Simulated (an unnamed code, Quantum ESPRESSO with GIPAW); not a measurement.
# 89Y: structure against shift in 10 solids

All values are calculated: GIPAW with PBEsol, plane-wave PAW files from pslibrary 1.0.0 recipes, without spin-orbit coupling and without the macroscopic shape term, which differs by a few ppm between crystals (Quantum ESPRESSO with GIPAW, a patched development version). 

Some cells are computed entries of the Materials Project and may be hypothetical forms.

One Y site from each crystal (a cation's neighbours lie within 1.2 to 1.3 times its shortest bond, with room for larger anions, an anion's are the cations that count it, and covalent partners count by their radii):

```csv
crystal,space group,surroundings,neighbours,mean bond (Å),σ_iso (ppm),span (ppm)
KY3F10,R3m,YF7,7,2.267,2647.2,172.2
YOF,P4/nmm,YF4O4,8,2.357,2522.5,65.0
Y(OH)3,P6_3/m,YO9,9,2.418,2489.2,124.9
YOF,R-3m,YF4O4,8,2.334,2476.9,218.3
K3YF6,Fm-3m,YF6,6,2.163,2473.1,0.0
YScO3,P6_3/mmc,YO6,6,2.314,2460.5,221.3
Na3YCl6,R-3,YCl6,6,2.623,2048.3,92.0
Na3YCl6,Fm-3m,YCl6,6,2.584,2016.5,0.0
```

Ranges by kind of site: F4O4: 2476.9 to 2522.5 ppm (2 sites); Cl6: 2016.5 to 2048.3 ppm (2 sites).

Q: What do these two sites give?

```csv
crystal,space group,surroundings,neighbours,mean bond (Å)
K3YF6,P2_1/c,YF6,6,2.167
K2NaYF6,Fm-3m,YF6,6,2.159
```

Calculated:

```csv
crystal,space group,surroundings,neighbours,mean bond (Å),σ_iso (ppm),span (ppm)
K3YF6,P2_1/c,YF6,6,2.167,2480.1,54.4
K2NaYF6,Fm-3m,YF6,6,2.159,2456.4,0.0
```

K3YF6 (P2_1/c) differs by 7.0 ppm from the one listed site of the same kind. K2NaYF6 (Fm-3m) differs by 16.7 ppm from the one listed site of the same kind.

Wall times in the study that this comes from, which may hold more runs than are used here (PBEsol), on shared hosts:

| program | run | formula | atoms | k-mesh | cutoff | hardware | runs | wall time |
| --- | --- | --- | --- | --- | --- | --- | --- | --- |
| unnamed code | SCF and fields at the nuclei | YScO3 | 10 | 7×7×2 | 420 eV | 4 threads of Intel Xeon Platinum 8488C (Sapphire Rapids) | 1 | 1.9 s |
| unnamed code | SCF and fields at the nuclei | Na3YCl6 | 10 | 3×3×3 | 420 eV | 4 threads of AMD EPYC 9R45 (Zen 5) | 2 | 0.63 to 0.82 s each |
| unnamed code | SCF and fields at the nuclei | K3YF6 | 20 | 4×3×2 | 420 eV | 8 threads of Arm Neoverse V2 | 1 | 2.7 s |
| unnamed code | SCF and fields at the nuclei | YOF | 6 | 5×5×3 | 420 eV | 2 threads of Arm Neoverse V2 | 1 | 1.2 s |
| unnamed code | SCF and fields at the nuclei | K2NaYF6 | 10 | 4×4×4 | 420 eV | 4 threads of Arm Neoverse V1 | 1 | 1.4 s |
| unnamed code | SCF and fields at the nuclei | KY3F10 | 14 | 3×3×3 | 420 eV | 4 threads of Arm Neoverse V2 | 1 | 3.2 s |
| unnamed code | SCF and fields at the nuclei | YOF | 6 | 5×5×5 | 420 eV | 4 threads of Arm Neoverse N1 | 1 | 2 s |
| unnamed code | SCF and fields at the nuclei | K3YF6 | 10 | 3×3×3 | 420 eV | 4 threads of Intel Xeon 6975P-C (Granite Rapids) | 1 | 0.84 s |

Each time is that of one step. Some steps read the files of earlier runs, which need not all be listed here.

[Logs are printed without paths, hosts, clocks, repeated set-up lines and the standing remarks that a program may print on its own settings, such as how far it seeks lower states.]

[Hosts, paths, dates, database ids (printed as entryN), source tags and the programs' standing remarks are cut or masked in the printed files.]

[This study's Quantum ESPRESSO runs used a patched development version (8.0dev).]
